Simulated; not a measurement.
# Phonon transport in CsSnI3 (Pm-3m)

How well does the lattice of CsSnI3 conduct heat?

Method: DFT PBEsol, scalar-relativistic, plane waves, PAW.

This is a report of a sequence of runs, with most program output left out.

The database entry behind the starting cell lists a temperature of 500 K, so it need not match the best structure at ambient conditions.

In doubt: the program warns that the response may not be converged on this k-mesh (step 6), which bears on dielectric and field responses.

## Step 1: Starting point

It takes space group Pm-3m (No. 221, cubic). The conventional cell has a = 6.206 Å, b = 6.206 Å, c = 6.206 Å, α = 90.00°, β = 90.00°, γ = 90.00°. Nearest to Cs lie 12 I at 4.39 Å. Nearest to Sn lie 6 I at 3.10 Å. Nearest to I lie 2 Sn at 3.10 Å and 4 Cs at 4.39 Å. Farther neighbours and most contacts between anions are not listed.

As a file:

```cif
data_structure
_symmetry_space_group_name_H-M 'Pm-3m'
_symmetry_Int_Tables_number 221
_cell_length_a 6.2057
_cell_length_b 6.2057
_cell_length_c 6.2057
_cell_angle_alpha 90.000
_cell_angle_beta 90.000
_cell_angle_gamma 90.000
_cell_volume 238.99
loop_
_atom_site_label
_atom_site_type_symbol
_atom_site_symmetry_multiplicity
_atom_site_Wyckoff_symbol
_atom_site_fract_x
_atom_site_fract_y
_atom_site_fract_z
_atom_site_occupancy
Cs1 Cs 1 a 0.00000 0.00000 0.00000 1
Sn1 Sn 1 b 0.50000 0.50000 0.50000 1
I1 I 3 c 0.00000 0.50000 0.50000 1
```

## Step 2: Probe on a coarse mesh

Before spending time, one coarse run tells the gap and the pressure of the starting cell.

The input, input.yaml:

```yaml
crystal:
  lattice:
    - [6.2057, 0.0, 0.0]
    - [0.0, 6.2057, 0.0]
    - [0.0, 0.0, 6.2057]
  atoms:
    - { symbol: Cs, position: [0.0, 0.0, 0.0] }
    - { symbol: Sn, position: [0.5, 0.5, 0.5] }
    - { symbol: I, position: [0.0, 0.5, 0.5] }
    - { symbol: I, position: [0.5, 0.0, 0.5] }
    - { symbol: I, position: [0.5, 0.5, 0.0] }
kpoints:
  mp_grid: { grid: [4, 4, 4] }
hamiltonian:
  xc: pbesol
scf:
  occupations: { method: gaussian, width: 0.1 }
output:
  forces: true
  stress: true
  eigenvalues: true
```

The run is started by

```bash
$ dft run input.yaml --threads 4 --pin off --max-ram 16384MiB --backend cpu --events-out ev --progress --plain --runs-dir out
```

The job ended after 2.1 s (4 threads of Arm Neoverse V1, shared host; peak memory 0.65 GiB).

This step gave:

| Property | Result |
| --- | --- |
| pressure | -0.4080 GPa |
| volume per atom | 47.80 Å³ |
| gap on the k-mesh | 0.2565 eV |

The start is under -0.41 GPa at this level and looks like an insulator or semiconductor on this mesh.

## Step 3: Relaxation

The vibrations must be taken about the equilibrium of this functional, not about the starting cell, so the structure is relaxed.

input.yaml, the sections that differ from step 2:

```yaml
kpoints:
  mp_grid: { grid: [6, 6, 6] }
scf:
  occupations: { method: gaussian, width: 0.01 }
relax:
  adjacent_minimum: "off"
  f_tol: 0.005
  max_steps: 80
  cell: { stress_tol: 0.05 }
# crystal, hamiltonian, output: as in step 2
```

Elapsed: 16 s, on 4 threads; peak memory 0.72 GiB.

The steps of the relaxation:

```
step  energy less that of the first step (eV)  largest force component (eV/Å)  pressure (GPa)  volume (Å³)
   1                                   0.0000                          0.0000           -0.57       238.99
   2                                  -0.0108                          0.0000           -0.31       235.19
   3                                  -0.0152                          0.0000            0.02       230.81
  4*                                  -0.0144                          0.0000            0.02       230.81
```

Relaxation steps marked * repeat the geometry before them on a plane-wave basis chosen anew for their cell, so energy and pressure can jump there.

Forces are held to the 48 operations that the run works with; a distortion that breaks them can't arise in this run.

```
conventional cell, symmetrised  before  after  change
                         a (Å)   6.206  6.134  -1.2 %
                         b (Å)   6.206  6.134  -1.2 %
                         c (Å)   6.206  6.134  -1.2 %
              volume (Å³/atom)   47.80  46.16  -3.4 %
```

Final coordinates:

```xyz
5
Lattice="6.1341 0.0000 0.0000 0.0000 6.1341 0.0000 0.0000 0.0000 6.1341" Properties=species:S:1:pos:R:3 pbc="T T T"
Cs    0.0000    0.0000    0.0000
Sn    3.0670    3.0670    3.0670
I     0.0000    3.0670    3.0670
I     3.0670    0.0000    3.0670
I     3.0670    3.0670    0.0000
```

This step gave:

```
pressure          : 0.02198 GPa
gap on the k-mesh : 0.1061 eV
volume per atom   : 46.16 Å³
```

The relaxation ends with a pressure of 0.02 GPa.

## Step 4: Relaxing to small residual forces and stress

The thresholds are tightened for a last relaxation ahead of the phonons, and where mesh or smearing change with them the cell follows.

input.yaml, the sections that differ from step 3:

```yaml
crystal:
  lattice:
    - [6.134071615, 0.0, 0.0]
    - [0.0, 6.134071615, 0.0]
    - [0.0, 0.0, 6.134071615]
  atoms:
    - { symbol: Cs, position: [0.0, 0.0, 0.0] }
    - { symbol: Sn, position: [0.5, 0.5, 0.5] }
    - { symbol: I, position: [0.0, 0.5, 0.5] }
    - { symbol: I, position: [0.5, 0.0, 0.5] }
    - { symbol: I, position: [0.5, 0.5, 0.0] }
relax:
  adjacent_minimum: "off"
  f_tol: 0.001
  max_steps: 60
  cell: { stress_tol: 0.01 }
# kpoints, hamiltonian, scf, output: as in step 3
```

Elapsed: 15 s, on 4 threads; peak memory 0.72 GiB; 57 s of CPU time.

Little changed from the start: no atom moved by 0.005 Å and no cell edge by 0.1 %.

Numbers from this step:

| Item | Value |
| --- | --- |
| pressure | 1.04e-4 GPa |
| gap on the k-mesh | 0.1118 eV |
| volume per atom | 46.22 Å³ |

The residual pressure is 1.0e-4 GPa, small enough for phonons.

## Step 5: An input with a fault

This input was changed on purpose, to see how the program answers.

The input, input.yaml:

```yaml
crystal:
  lattice:
    - [6.136521886, 0.0, 0.0]
    - [0.0, 6.136521886, 0.0]
    - [0.0, 0.0, 6.136521886]
  atoms:
    - { symbol: Cs, position: [0.0, 0.0, 0.0] }
    - { symbol: Sn, position: [0.5, 0.5, 0.5] }
    - { symbol: I, position: [0.0, 0.5, 0.5] }
    - { symbol: I, position: [0.5, 0.0, 0.5] }
    - { symbol: I, position: [0.5, 0.5, 0.0] }
kpoints:
  mp_grid: { grid: [5, 5, 5] }
hamiltonian:
  xc: pbesol
scf:
  occupations: { method: gaussian, width: 0.01 }
  max_iter: 60
output:
  eigenvalues: true
phonons:
  supercell: [2, 2, 2]
  dielectric: false
  third_order: { supercell: [2, 2, 2], pair_cutoff: 4.489 }
  lattice_thermal_conductivity:
    qmesh: [5, 5, 5]
    temperatures: [300]
    isotope_mass_variance:
      - { species: Cs, variance: 0.0 }
      - { species: I, variance: 0.0 }
      - { species: Sn, variance: 0.0003341 }
```

The job ended after 0.02 s (4 threads; peak memory 0.031 GiB).

The input was rejected at the start.

The program's message: “Error: 6 input errors — fix all and re-run
  1. invalid value for `phonons.supercell`: axis 0: the count 2 must divide kpoints.mp_grid.grid dimension 5 — the displaced supercells solve the k-mesh fold …”

The fault put into the input: a k mesh that the supercell doesn't divide.

## Step 6: Stability check by linear response

Third-order constants cost many supercell runs, so a linear-response run first checks that the crystal is harmonically stable.

input.yaml, the sections that differ from step 5:

```yaml
kpoints:
  mp_grid: { grid: [4, 4, 4] }
scf:
  occupations: { method: gaussian, width: 0.01 }
phonons:
  method: dfpt
  qmesh: [2, 2, 2]
  temperatures: { t_max: 1000, t_step: 50 }
  qpath:
    path:
      - [[0.0, 0.0, 0.0], [0.0, 0.5, 0.0], [0.5, 0.5, 0.0], [0.0, 0.0, 0.0], [0.5, 0.5, 0.5], [0.0, 0.5, 0.0]]
      - [[0.5, 0.5, 0.5], [0.5, 0.5, 0.0]]
    npoints: 10
# crystal, hamiltonian, output: as in step 5
```

Wall time 5.4 min (4 threads); peak memory 2.1 GiB; 21 min of CPU time.

This step gave:

```yaml
gap_on_the_k_mesh: 0.1029 eV
lowest_frequency_on_the_path: -53.00 cm⁻¹
point_group: m-3m
highest_frequency: 126.1 cm⁻¹
```

LO-TO term included. Phonon branches along the path, in cm⁻¹:

```
    point  branch 1  branch 2  branch 3  branch 4  branch 12  branch 13  branch 14  branch 15
        Γ       -53       -53       -52        -7         12         47         47        125
  halfway       -37       -37       -22         6         52         52         63        126
        X        -6        -6         7         7         58         58        106        117
  halfway       -17         6         9        10         77         89        108        120
        M       -24         3         3        11        108        110        110        120
  halfway       -24       -22         3         3         67         73         78        123
        Γ       -53       -53       -52        -7         12         47         47        125
  halfway       -19       -19       -12        13         76         82         82        121
        R       -24       -24       -24         8        113        113        113        123
  halfway       -18       -16       -13        10         86         94        109        121
        X        -6        -6         7         7         58         58        106        117
jump to R       -24       -24       -24         8        113        113        113        123
  halfway       -24       -17       -17        10        108        112        112        122
        M       -24         3         3        11        108        110        110        120
```

The phonon density of states has structure finer than the step of the table below, so its rows give means over 5 cm⁻¹, whole bins alone (the curve runs from -53 to 127 cm⁻¹). Peaks (cm⁻¹: height): -19.0: 0.167, 11.0: 0.442, 27.0: 0.247, 105.0: 0.111, 121.0: 0.285.

Tetrahedra on 10 10 10, mean over bins of 2 cm⁻¹. The phonon density of states by wavenumber; means over each step:

```
wavenumber (cm⁻¹)  phonon density of states (1/cm⁻¹/cell)
              -50                                 0.00264
              -45                                 0.00745
              -40                                  0.0115
              -35                                  0.0155
              -30                                  0.0209
              -25                                  0.0571
              -20                                   0.144
              -15                                   0.106
              -10                                  0.0752
               -5                                  0.0654
                0                                  0.0622
                5                                  0.0793
               10                                   0.313
               15                                   0.239
               20                                   0.124
               25                                   0.170
               30                                   0.191
               35                                   0.166
               40                                  0.0899
               45                                  0.0295
               50                                  0.0342
               55                                  0.0543
               60                                  0.0830
               65                                  0.0805
               70                                  0.0556
               75                                  0.0545
               80                                  0.0594
               85                                  0.0632
               90                                  0.0626
               95                                  0.0633
              100                                  0.0749
              105                                  0.0976
              110                                  0.0440
              115                                 0.00474
              120                                   0.133
```

Born charge (rows field, columns displacement) (e), principal values of the symmetric part by kind of site:

```
atom  atoms with these values    low  middle   high   mean
 Cs1                        1   1.34    1.34   1.34   1.34
 Sn2                        1   5.80    5.80   5.80   5.80
  I3                        3  -6.90   -0.12  -0.12  -2.38
```

In full for Sn2:

```
5.80 0.00 0.00
0.00 5.80 0.00
0.00 0.00 5.80
```

ε∞:

```
10.57  0.00  0.00
 0.00 10.57  0.00
 0.00  0.00 10.57
```

The lowest solved frequency is -53 cm⁻¹, so the cell is unstable here and gives no valid free energy.

## Step 7: What came out

| Quantity | Value |
| --- | --- |
| lowest frequency at the solved wavevectors | -53 cm⁻¹ |
| conductivity | not obtained |

What this shows: No conductivity was obtained: the harmonic spectrum has imaginary modes, so lifetimes built on it are undefined. A phase that is stabilised by thermal motion needs phonons at temperature first. The softest solved mode is 53i cm⁻¹ at q = (0, 0, 0), and 3 of 4 solved wavevectors carry a mode beyond 8i cm⁻¹. The starting cell comes from a crystallographic database, so the instability may belong to the level of theory or to the 0 K harmonic picture and not to the crystal. The PAW files were made for PBE and are used here under another functional, for which the program regenerates the frozen cores.

[Logs are printed without paths, hosts, clocks, repeated set-up lines and the standing remarks that a program may print on its own settings, such as how far it seeks lower states.]

[Hosts, paths, dates, database ids (printed as entryN), source tags and the programs' standing remarks are cut or masked in the printed files.]

[A step with changed settings may run another functional than the one named; its input shows which.]

[Pressures of single members of a volume series are the stress at the run's cutoff; with an incomplete basis they can lie off −dE/dV of the same runs, and they are not shown converged.]
